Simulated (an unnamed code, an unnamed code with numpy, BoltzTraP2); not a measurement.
# CdTe: Seebeck coefficient, 600 K against p-type doping, fitted and tested on a withheld row

The database entry behind the starting cell differs from later determinations by our own check (an axis about 1.1 % short against later determinations), so it need not match the best structure at ambient conditions.

System: CdTe, 1 Cd and 1 Te in the cell, space group F-43m. Cell as run: a = 4.533, b = 4.533, c = 4.533 Å, angles 60.0, 60.0, 60.0°, 2 atoms. From the study “Carriers in CdTe”.

Method: DFT LDA, scalar-relativistic, plane waves, PAW (unnamed code). Settings shared by all rows: cutoff 420 eV, Gaussian occupations. The valence top is 3-fold degenerate, so holes have several branches whose masses depend on direction. Spin–orbit coupling, left out here, would split a branch off, which lowers the hole density of states and the p-type Seebeck coefficient. Semilocal functionals usually give gaps that are too small, and light masses that are too light along with them. Spin–orbit coupling is left out, which can shift and split bands of the heavier elements.

Boltzmann transport in rigid bands with a constant relaxation time, without phonon drag. Mean of the diagonal.

Computed values, one withheld:

```tsv
p-type doping (cm⁻³)	Seebeck coefficient, 600 K (μV/K)
1.000e17	240.9
1.000e18	629.5
3.000e18	545.8
1.000e19	443.5
3.000e19	?
1.000e20	248.7
3.000e20	162.5
1.000e21	88.7
```

Q: Fit the rows given and predict the Seebeck coefficient, 600 K at p-type doping = 3.000e19 cm⁻³.

**Law.** For a non-degenerate semiconductor the Seebeck coefficient moves by (k/e) ln 10 = 198 μV/K for each decade of carriers, a straight line in log10 n. Only rows with |S| over 200 μV/K (a picked bound, near the onset of degeneracy) and past any maximum of |S| are used. In symbols, S = c0 + c1 log10 n, with Seebeck coefficient, 600 K in μV/K.

**Fit.** Least squares on 3 rows: the means are 19.159 for log10 n and 412.667 for the value; the sums about the means are Sxx = 1.19769 and Sxy = -233.595. So c1 = Sxy/Sxx = -195.039 and c0 = 412.667 − c1 × 19.159 = 4149.42.

```tsv
p-type doping (cm⁻³)	log10 n	computed	fit	computed − fit
3.000e18	18.477	545.8	545.68	0.12
1.000e19	19	443.5	443.68	-0.18
1.000e20	20	248.7	248.64	0.06
```

The slope is -195 μV/K a decade, 98 % of the non-degenerate 198.

**Prediction.** At p-type doping = 3.000e19 cm⁻³, log10 n = 19.477, so the law predicts 350.65 μV/K. The computed value is 349.7 μV/K, 0.95 below the prediction (0.3 % of it). The row lies between fitted rows, so this is an interpolation.

Wall times in the study that this comes from, which may hold more runs than are used here (unnamed code, LDA, CdTe, 2 atoms, cutoff 420 eV), all on 2 threads of AMD EPYC 9R45 (Zen 5), shared host:

| run | k-mesh | dense mesh | wall time |
| --- | --- | --- | --- |
| SCF | 6×6×6 | – | 0.98 s |
| SCF | 8×8×8 | – | 1 s |
| SCF, dense-mesh levels and bands, from a saved state | 8×8×8 | 18×18×18 | 4.9 s |
| SCF and states at listed k-points, from a saved state | 8×8×8 | – | 3.5 s |

[Launcher and loader lines and one remark on files are left out of these logs.]

[Logs are printed without paths, hosts, clocks, repeated set-up lines and the standing remarks that a program may print on its own settings, such as how far it seeks lower states.]

[Hosts, paths, dates, database ids (printed as entryN), source tags and the programs' standing remarks are cut or masked in the printed files.]
